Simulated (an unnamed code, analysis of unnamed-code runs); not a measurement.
# A hop of H in LiTaF6 (R-3), charge +1

How high is the barrier when H changes place in LiTaF6 (R-3)? The case: H turning about F, charge +1, in a cell of 64 host atoms with 1 H put in.

Program: the unnamed code. Level of theory: plane-wave PAW DFT, PBEsol; nudged elastic band between two relaxed defect structures at fixed charge in a uniform background. Results are calculated unless marked as measured.

## 1. Set-up

The cell holds 65 atoms: 8 Li, 8 Ta, 48 F and 1 H. Cell: a = 11.134 Å, b = 11.134 Å, c = 11.134 Å, α = 60.0°, β = 60.0°, γ = 60.0°. It derives from LiTaF6 (space group R-3). Nearest the centre at fractional (0.466, 0.554, 0.602): H65 at 0.53 Å, F31 at 0.87 Å, Ta58 at 1.35 Å, F46 at 1.86 Å, F56 at 2.19 Å, F13 at 2.47 Å, F19 at 2.73 Å, Li25 at 2.76 Å. The cell carries charge +1.

The cell's shortest repeat is 11.1 Å.

## 2. Relaxation of the start point, charge +1

The ends come first: from an unrelaxed start the top is counted from too high an energy, and the barrier comes out too low. Small random displacements break the symmetry of the ideal sites, so that the defect can distort if it gains by it. The charge of +1 is set by the electron count, and a uniform background keeps the cell neutral.

The input, qp1.start/input.yaml:

```yaml
crystal:
  lattice:
    - [5.56337654, 3.21201698, 9.09339948]
    - [-5.56337654, 3.21201698, 9.09339948]
    - [0.0, -6.42403385, 9.09339952]
  atoms:
    - { symbol: Li, position: [0.25, 0.25, 0.25] }
    - { symbol: Ta, position: [0.0, 0.0, 0.0] }
    - { symbol: F, position: [0.37582076, 0.12111146, 0.38199118] }
    - { symbol: F, position: [0.12111146, 0.38199118, 0.37582076] }
    - { symbol: F, position: [0.38199118, 0.37582076, 0.12111146] }
    - { symbol: F, position: [0.12417924, 0.37888854, 0.11800882] }
    - { symbol: F, position: [0.37888854, 0.11800882, 0.12417924] }
    - { symbol: F, position: [0.11800882, 0.12417924, 0.37888854] }
    - { symbol: Li, position: [0.25, 0.25, 0.75] }
    - { symbol: Ta, position: [0.0, 0.0, 0.5] }
    - { symbol: F, position: [0.37582076, 0.12111146, 0.88199118] }
    - { symbol: F, position: [0.12111146, 0.38199118, 0.87582076] }
    - { symbol: F, position: [0.38199118, 0.37582076, 0.62111146] }
    - { symbol: F, position: [0.12417924, 0.37888854, 0.61800882] }
    - { symbol: F, position: [0.37888854, 0.11800882, 0.62417924] }
    - { symbol: F, position: [0.11800882, 0.12417924, 0.87888854] }
    - { symbol: Li, position: [0.25, 0.75, 0.25] }
    - { symbol: Ta, position: [0.0, 0.5, 0.0] }
    - { symbol: F, position: [0.37582076, 0.62111146, 0.38199118] }
    - { symbol: F, position: [0.12111146, 0.88199118, 0.37582076] }
    - { symbol: F, position: [0.38199118, 0.87582076, 0.12111146] }
    - { symbol: F, position: [0.12417924, 0.87888854, 0.11800882] }
    - { symbol: F, position: [0.37888854, 0.61800882, 0.12417924] }
    - { symbol: F, position: [0.11800882, 0.62417924, 0.37888854] }
    - { symbol: Li, position: [0.25, 0.75, 0.75] }
    - { symbol: Ta, position: [0.0, 0.5, 0.5] }
    - { symbol: F, position: [0.37582076, 0.62111146, 0.88199118] }
    - { symbol: F, position: [0.12111146, 0.88199118, 0.87582076] }
    - { symbol: F, position: [0.38199118, 0.87582076, 0.62111146] }
    - { symbol: F, position: [0.12417924, 0.87888854, 0.61800882] }
    - { symbol: F, position: [0.37888854, 0.61800882, 0.62417924] }
    - { symbol: F, position: [0.11800882, 0.62417924, 0.87888854] }
    - { symbol: Li, position: [0.75, 0.25, 0.25] }
    - { symbol: Ta, position: [0.5, 0.0, 0.0] }
    - { symbol: F, position: [0.87582076, 0.12111146, 0.38199118] }
    - { symbol: F, position: [0.62111146, 0.38199118, 0.37582076] }
    - { symbol: F, position: [0.88199118, 0.37582076, 0.12111146] }
    - { symbol: F, position: [0.62417924, 0.37888854, 0.11800882] }
    - { symbol: F, position: [0.87888854, 0.11800882, 0.12417924] }
    - { symbol: F, position: [0.61800882, 0.12417924, 0.37888854] }
    - { symbol: Li, position: [0.75, 0.25, 0.75] }
    - { symbol: Ta, position: [0.5, 0.0, 0.5] }
    - { symbol: F, position: [0.87582076, 0.12111146, 0.88199118] }
    - { symbol: F, position: [0.62111146, 0.38199118, 0.87582076] }
    - { symbol: F, position: [0.88199118, 0.37582076, 0.62111146] }
    - { symbol: F, position: [0.62417924, 0.37888854, 0.61800882] }
    - { symbol: F, position: [0.87888854, 0.11800882, 0.62417924] }
    - { symbol: F, position: [0.61800882, 0.12417924, 0.87888854] }
    - { symbol: Li, position: [0.75, 0.75, 0.25] }
    - { symbol: Ta, position: [0.5, 0.5, 0.0] }
    - { symbol: F, position: [0.87582076, 0.62111146, 0.38199118] }
    - { symbol: F, position: [0.62111146, 0.88199118, 0.37582076] }
    - { symbol: F, position: [0.88199118, 0.87582076, 0.12111146] }
    - { symbol: F, position: [0.62417924, 0.87888854, 0.11800882] }
    - { symbol: F, position: [0.87888854, 0.61800882, 0.12417924] }
    - { symbol: F, position: [0.61800882, 0.62417924, 0.37888854] }
    - { symbol: Li, position: [0.75, 0.75, 0.75] }
    - { symbol: Ta, position: [0.5, 0.5, 0.5] }
    - { symbol: F, position: [0.87582076, 0.62111146, 0.88199118] }
    - { symbol: F, position: [0.62111146, 0.88199118, 0.87582076] }
    - { symbol: F, position: [0.88199118, 0.87582076, 0.62111146] }
    - { symbol: F, position: [0.62417924, 0.87888854, 0.61800882] }
    - { symbol: F, position: [0.87888854, 0.61800882, 0.62417924] }
    - { symbol: F, position: [0.61800882, 0.62417924, 0.87888854] }
    - { symbol: H, position: [0.446961, 0.607801, 0.567219] }
total_charge: 1
basis:
  ecutwfc: 420
  xc_grid: 2
hamiltonian:
  xc: pbesol
kpoints:
  mp_grid: { grid: [1, 1, 1], shift: [0.25, 0.25, 0.25] }
scf:
  occupations: { method: fixed }
  max_iter: 120
output:
  forces: true
relax:
  f_tol: 0.02
  max_steps: 70
  random_displacement: { amplitude: 0.03, seed: 9194 }
```

The run is started by

```bash
$ dft run input.yaml --threads 4 --pin off --max-ram 7536MiB --backend cpu --events-out ev --progress --plain --runs-dir out
```

Numbers of over 12 decimals in the logs are rounded to 6 here.

What it wrote:

```text
[... repeated set-up lines and file paths are left out, and long positions are rounded to six places ...]
The last accepted step is kept in <dir> (removed where the run ends without a failure and the disk answers)
Engine: dft, aarch64-unknown-linux-gnu
Pseudopotentials: kind: paw
Pseudopotential: Li, paw, valence charge 3, recommended cutoff 420 eV (normal), Li.paw
Pseudopotential: Ta, paw, valence charge 13, recommended cutoff 420 eV (normal), Ta.paw
Pseudopotential: F, paw, valence charge 7, recommended cutoff 420 eV (normal), F.paw
Pseudopotential: H, paw, valence charge 1, recommended cutoff 420 eV (normal), H.paw
Functional definition: PBEsol
  exchange = pbesol_x
  correlation = pbesol_c
Crystal: 65 atoms, lattice volume = 974.976 Å³
Basis set: ecut = 420 eV, 19063 PW (Γ), exchange–correlation on 150×150×150 points (8 copies of the dense FFT grid, shifted against one another)
Bands: 297, of which v1, the nominal top of the filled ones, is band 232 counted from 1 (231 counted from 0)
Symmetry: 1 space group operations
k-points: 1
Non-local potential: Li, projectors of the file, l = 0: 3, l = 1: 2, l = 2: 1
Non-local potential: Ta, projectors of the file, l = 0: 3, l = 1: 2, l = 2: 2, l = 3: 1
Non-local potential: F, projectors of the file, l = 0: 2, l = 1: 2, l = 2: 1
Non-local potential: H, projectors of the file, l = 0: 2, l = 1: 1
PAW form: soft (Blöchl's): semilocal exchange-correlation on the pseudo side does not see the compensation charge
PAW frozen core: Ta, regenerated for the run's functional, and the local potential with it (the file was generated under x = pbe(κ = 0.804, μ = 0.219515), c = pbe(β = 0.066725))
PAW frozen core: F, regenerated for the run's functional, and the local potential with it (the file was generated under x = pbe(κ = 0.804, μ = 0.219515), c = pbe(β = 0.066725))
PAW one-centre angular grid: Li, 110 points (default); XC on 64 Gauss nodes
PAW one-centre angular grid: Ta, 590 points (default); XC on 64 Gauss nodes
PAW one-centre angular grid: F, 110 points (default); XC on 64 Gauss nodes
PAW one-centre angular grid: H, 110 points (default); XC on 64 Gauss nodes
Initial density: superposition of atomic densities (neutral atoms scaled as one to the charged cell's electrons: chi_scale 0, normalization atom), corrected by the library's trained network
Initial wavefunctions: pseudopotential atomic-orbital guess
Functional: x = pbesol(κ = 0.804, μ = 0.123457), c = pbesol(β = 0.046)
SCF iter   1: F=—  HF=-118581.214476 eV  |F-HF|=—  |Δ(HF+E_count)|=         —  Δρ=1.02e-2  dr2=1.23e0  ethr=1.77e-3  ⟨swp⟩=5.0  Hψ=1108  notcnv=0  defer=60
preconditioner: auto → Resta (q_TF=auto, 2.411 Å⁻¹)  ε∞=3.2  [insulator: Δε(μ)=4.049 eV  Ē_g=15.542 eV  n_scr=258 (ndim 8)  ℏωp=23.2 eV  f_vac=0.282  ε∞_Penn≈3.2]
SCF iter   2: F=—  HF=-118580.875266 eV  |F-HF|=—  |Δ(HF+E_count)|=   3.39e-1  Δρ=3.90e-3  dr2=2.44e-1  ethr=2.65e-4  ⟨swp⟩=3.0  Hψ=506  notcnv=0  defer=63
SCF iter   3: F=—  HF=-118580.800283 eV  |F-HF|=—  |Δ(HF+E_count)|=   7.50e-2  Δρ=1.89e-3  dr2=9.02e-2  ethr=5.26e-5  ⟨swp⟩=3.0  Hψ=530  notcnv=0  defer=63
SCF iter   4: F=—  HF=-118580.756610 eV  |F-HF|=—  |Δ(HF+E_count)|=   4.37e-2  Δρ=9.56e-4  dr2=1.45e-2  ethr=1.94e-5  ⟨swp⟩=3.0  Hψ=458  notcnv=0  defer=63
SCF iter   5: F=—  HF=-118580.752183 eV  |F-HF|=—  |Δ(HF+E_count)|=   4.43e-3  Δρ=8.95e-4  dr2=6.54e-3  ethr=3.12e-6  ⟨swp⟩=3.0  Hψ=506  notcnv=0  defer=63
SCF iter   6: F=—  HF=-118580.751775 eV  |F-HF|=—  |Δ(HF+E_count)|=   4.08e-4  Δρ=2.21e-4  dr2=5.23e-4  ethr=1.41e-6  ⟨swp⟩=3.0  Hψ=458  notcnv=0  defer=61
SCF iter   7: F=—  HF=-118580.751798 eV  |F-HF|=—  |Δ(HF+E_count)|=   2.27e-5  Δρ=1.03e-4  dr2=7.08e-5  ethr=1.13e-7  ⟨swp⟩=3.0  Hψ=458  notcnv=0  defer=61
SCF iter   8: F=-118580.751832 eV  HF=-118580.751827 eV  |F-HF|=5.29e-6  |Δ(HF+E_count)|=   2.88e-5  Δρ=3.06e-5  dr2=7.97e-6  ethr=2.16e-9  ⟨swp⟩=3.0  Hψ=951  notcnv=0
SCF 1 converged in 8 iterations: F = -118580.751832 eV  dr2 = 7.97e-6
  greatest PAW one-centre occupation: 1.000 electrons in one spin orbital (limit 2), on the Ta atom at site 49 (counted from 0), in its partial waves of l = 0
relax step   1: F+E_penalty+E_count = -118580.75183208 eV  Δ(F+E_penalty+E_count) = +0.000e0 eV  max|allowed force component| = 1.893e1 eV/Å  Δτ_max = 0.0000 Å  (8 SCF iters, dr2 threshold 1.00e-5 eV, accepted)
[... the SCF cycles and remarks between the steps are left out from here to the last step ...]
relax step   2: F+E_penalty+E_count = -118586.09342107 eV  Δ(F+E_penalty+E_count) = -5.342e0 eV  max|allowed force component| = 5.903e0 eV/Å  Δτ_max = 0.1971 Å  (6 SCF iters, dr2 threshold 1.00e-4 eV, accepted)
relax step   3: F+E_penalty+E_count = -118587.63183161 eV  Δ(F+E_penalty+E_count) = -1.538e0 eV  max|allowed force component| = 2.675e0 eV/Å  Δτ_max = 0.1949 Å  (6 SCF iters, dr2 threshold 1.00e-4 eV, accepted)
relax step   4: F+E_penalty+E_count = -118588.29029289 eV  Δ(F+E_penalty+E_count) = -6.585e-1 eV  max|allowed force component| = 1.644e0 eV/Å  Δτ_max = 0.1949 Å  (6 SCF iters, dr2 threshold 1.00e-4 eV, accepted)
relax step   5: F+E_penalty+E_count = -118588.57504447 eV  Δ(F+E_penalty+E_count) = -2.848e-1 eV  max|allowed force component| = 1.351e0 eV/Å  Δτ_max = 0.1947 Å  (6 SCF iters, dr2 threshold 1.00e-4 eV, accepted)
relax step   6: F+E_penalty+E_count = -118588.68646282 eV  Δ(F+E_penalty+E_count) = -1.114e-1 eV  max|allowed force component| = 7.393e-1 eV/Å  Δτ_max = 0.1564 Å  (5 SCF iters, dr2 threshold 1.00e-4 eV, accepted)
relax step   7: F+E_penalty+E_count = -118588.83848843 eV  Δ(F+E_penalty+E_count) = -1.520e-1 eV  max|allowed force component| = 4.949e-1 eV/Å  Δτ_max = 0.2000 Å  (6 SCF iters, dr2 threshold 1.00e-4 eV, accepted)
relax step   8: F+E_penalty+E_count = -118589.00776580 eV  Δ(F+E_penalty+E_count) = -1.693e-1 eV  max|allowed force component| = 3.759e-1 eV/Å  Δτ_max = 0.1947 Å  (6 SCF iters, dr2 threshold 7.34e-5 eV, accepted)
relax step   9: F+E_penalty+E_count = -118589.15880950 eV  Δ(F+E_penalty+E_count) = -1.510e-1 eV  max|allowed force component| = 2.659e-1 eV/Å  Δτ_max = 0.1949 Å  (6 SCF iters, dr2 threshold 6.33e-5 eV, accepted)
relax step  10: F+E_penalty+E_count = -118589.21123175 eV  Δ(F+E_penalty+E_count) = -5.242e-2 eV  max|allowed force component| = 2.303e-1 eV/Å  Δτ_max = 0.0954 Å  (6 SCF iters, dr2 threshold 3.54e-5 eV, accepted)
relax step  11: F+E_penalty+E_count = -118589.22546581 eV  Δ(F+E_penalty+E_count) = -1.423e-2 eV  max|allowed force component| = 1.719e-1 eV/Å  Δτ_max = 0.0564 Å  (6 SCF iters, dr2 threshold 2.65e-5 eV, accepted)
relax step  12: F+E_penalty+E_count = -118589.24101961 eV  Δ(F+E_penalty+E_count) = -1.555e-2 eV  max|allowed force component| = 1.422e-1 eV/Å  Δτ_max = 0.2000 Å  (7 SCF iters, dr2 threshold 1.65e-5 eV, accepted)
relax step  13: F+E_penalty+E_count = -118589.24571525 eV  Δ(F+E_penalty+E_count) = -4.696e-3 eV  max|allowed force component| = 1.540e-1 eV/Å  Δτ_max = 0.0903 Å  (5 SCF iters, dr2 threshold 1.13e-5 eV, accepted)
relax step  14: F+E_penalty+E_count = -118589.24907427 eV  Δ(F+E_penalty+E_count) = -3.359e-3 eV  max|allowed force component| = 5.150e-2 eV/Å  Δτ_max = 0.0419 Å  (5 SCF iters, dr2 threshold 1.62e-5 eV, accepted)
SCF iter   1: F=—  HF=-118589.248600 eV  |F-HF|=—  |Δ(HF+E_count)|=         —  Δρ=6.24e-4  dr2=1.27e-3  ethr=2.22e-6  ⟨swp⟩=3.0  Hψ=681  notcnv=0  defer=63
SCF iter   2: F=—  HF=-118589.248555 eV  |F-HF|=—  |Δ(HF+E_count)|=   4.43e-5  Δρ=3.13e-4  dr2=2.86e-4  ethr=2.73e-7  ⟨swp⟩=2.0  Hψ=381  notcnv=0  defer=63
SCF iter   3: F=—  HF=-118589.248593 eV  |F-HF|=—  |Δ(HF+E_count)|=   3.79e-5  Δρ=1.15e-4  dr2=7.74e-5  ethr=6.16e-8  ⟨swp⟩=2.0  Hψ=440  notcnv=0  defer=60
SCF iter   4: F=—  HF=-118589.249826 eV  |F-HF|=—  |Δ(HF+E_count)|=   1.23e-3  Δρ=2.19e-5  dr2=4.00e-6  ethr=1.67e-8  ⟨swp⟩=2.0  Hψ=459  notcnv=0  defer=59
SCF iter   5: F=—  HF=-118589.249827 eV  |F-HF|=—  |Δ(HF+E_count)|=   1.24e-6  Δρ=9.62e-6  dr2=6.14e-7  ethr=8.63e-10  ⟨swp⟩=2.0  Hψ=440  notcnv=0  defer=59
SCF iter   6: F=-118589.249827 eV  HF=-118589.249827 eV  |F-HF|=4.47e-8  |Δ(HF+E_count)|=   2.31e-8  Δρ=3.27e-6  dr2=8.18e-8  ethr=2.16e-11  ⟨swp⟩=5.0  Hψ=1011  notcnv=0
SCF 15 converged in 6 iterations: F = -118589.249827 eV  dr2 = 8.18e-8
relax step  15: F+E_penalty+E_count = -118589.24982720 eV  Δ(F+E_penalty+E_count) = -7.529e-4 eV  max|allowed force component| = 1.846e-2 eV/Å  Δτ_max = 0.0137 Å  (6 SCF iters, accepted)
SCF converged after 6 iterations
Free energy (F): -118589.249827 eV
Harris-Foulkes:  -118589.249827 eV  (|F-HF|=4.47e-8)
Internal energy: -118589.249827 eV  (E = F + TS)
E sigma→0 (E₀):  -118589.249827 eV
Fermi energy:    -0.737079 eV
--- Per-component energies (eV) ---
  E_band       = -6080.768337
  E_kinetic    = 12932.409995
  E_local      = -47594.503412  (includes V_loc(G=0)·N_el)
  E_nonlocal   = 3410.444233
  E_hartree    = 17954.002978
  E_xc         = -5563.284273
  E_vxc        = -6564.057398  (∫ρ·V_xc dr)
  E_paw        = -75632.557707  (= ΣΔE_a)
  E_vpaw       = -4173.179646  (= ΣTr[D̂ρ^β])
  E_aug_tail   = 0.098522  (compensation charges beyond the density's cutoff)
  E_ewald      = -24099.606580
  E_core_change = 3.746418  (= ΣΔE_core)
  E_smearing   = -0.000000  (= −TS)
  E_closure    = -0.000000  (closes the sum)
  E_deformation_potential = 9.866032  (in the stress; not in F)
  Σ components = -118589.249827   (vs F -118589.249827, Δ=0.00e0)
--- Forces (eV/Å), atoms counted from 1 ---
  atom   1  Li    -0.00034926     0.00050492    -0.00072194
  atom   2  Ta     0.00175105     0.01202732     0.00373957
  [... 10 atoms left out ...]
  atom  13  F      0.00138394    -0.00308215    -0.00339853
  [... 5 atoms left out ...]
  atom  19  F     -0.00141629     0.00190528    -0.00390662
  [... 5 atoms left out ...]
  atom  25  Li     0.00062510    -0.00146285    -0.00335661
  [... 1 atom left out ...]
  atom  27  F     -0.00212339     0.00092472    -0.00024144
  [... 3 atoms left out ...]
  atom  31  F      0.00766942    -0.01525466    -0.01527198
  [... 4 atoms left out ...]
  atom  36  F      0.00027643     0.00106371    -0.00113063
  [... 9 atoms left out ...]
  atom  46  F      0.00570257    -0.00029473     0.00324048
  [... 9 atoms left out ...]
  atom  56  F     -0.00337837     0.00012515     0.00470686
  [... 1 atom left out ...]
  atom  58  Ta    -0.00728779    -0.00184009     0.00364093
  [... 6 atoms left out ...]
  atom  65  H     -0.00025710     0.01845833     0.00786571
  max |Σ_I F_I| component: 3.98e-5 eV/Å
--- Relaxed structure (15 steps of the walk, 15 accepted, 0 SCFs on fresh bases) ---
  F+E_penalty+E_count = -118589.24982720 eV   max|allowed force component| = 1.846e-2 eV/Å
  atoms:
    - { symbol: Li, position: [0.247849, 0.247025, 0.247891] }
    - { symbol: Ta, position: [-0.004964, 0.002894, 0.004823] }
    [... 10 atoms left out ...]
    - { symbol: F, position: [0.383762, 0.394441, 0.620894] }
    [... 5 atoms left out ...]
    - { symbol: F, position: [0.381706, 0.628844, 0.379532] }
    [... 5 atoms left out ...]
    - { symbol: Li, position: [0.206419, 0.753977, 0.791629] }
    [... 1 atom left out ...]
    - { symbol: F, position: [0.363102, 0.626152, 0.886741] }
    [... 3 atoms left out ...]
    - { symbol: F, position: [0.398090, 0.634980, 0.612702] }
    [... 4 atoms left out ...]
    - { symbol: F, position: [0.629789, 0.387659, 0.360251] }
    [... 9 atoms left out ...]
    - { symbol: F, position: [0.634250, 0.383474, 0.605363] }
    [... 9 atoms left out ...]
    - { symbol: F, position: [0.619895, 0.634236, 0.377059] }
    [... 1 atom left out ...]
    - { symbol: Ta, position: [0.515590, 0.499332, 0.484207] }
    [... 6 atoms left out ...]
    - { symbol: H, position: [0.419444, 0.733407, 0.589927] }
```

The job ended after 2.7 min (4 threads of Arm Neoverse V1, shared host; peak memory 1.6 GiB; 10 min of CPU time).

Step by step:

```tsv
step	energy less that of the first step (eV)	largest force component (eV/Å)
1	0.0000	18.9252
2	-5.3416	5.9032
3	-6.8800	2.6754
4	-7.5385	1.6439
5	-7.8232	1.3510
6	-7.9346	0.7393
7	-8.0867	0.4949
8	-8.2559	0.3759
9	-8.4070	0.2659
10	-8.4594	0.2303
11	-8.4736	0.1719
12	-8.4892	0.1422
13	-8.4939	0.1540
14	-8.4972	0.0515
15	-8.4980	0.0185
```

The atoms that moved most (Å, from the sites as typed, ahead of the random displacement, the mean shift of all atoms taken out):

```tsv
atom	dx	dy	dz	length
H65	-0.851	0.170	1.096	1.398
F29	0.378	0.172	-0.291	0.507
Li25	-0.264	-0.394	0.016	0.474
F15	0.131	-0.248	-0.328	0.432
F39	0.013	-0.273	-0.124	0.300
F31	0.013	0.191	0.222	0.293
F16	-0.198	-0.146	0.143	0.284
F28	-0.091	0.199	0.156	0.269
```

Neighbours of H65 at the end:

```tsv
atom	distance (Å)
F31	1.115
F29	1.177
Li25	2.315
F56	2.583
F27	2.732
F30	2.738
Ta58	2.888
F52	3.060
Ta42	3.086
```

Among the atoms that came to bonding distance: F29–H65 1.18 Å (from 3.00).

Read from the output:

```yaml
free_energy: -118589.2498 eV
r_m_s_move_of_the_farther_half_of_the_atoms: 0.1388 Å
largest_move_from_the_ideal_geometry_of_this_structure_a_common_shift_of_the_far_atoms_taken_out: 1.445 Å
```

The relaxation gained 8.498 eV and ended with a largest force component of 0.018 eV/Å.

(Continued in part 2 of 5.)

[Logs are printed without paths, hosts, clocks, repeated set-up lines and the standing remarks that a program may print on its own settings, such as how far it seeks lower states.]

[Hosts, paths, dates, database ids (printed as entryN), source tags and the programs' standing remarks are cut or masked in the printed files.]
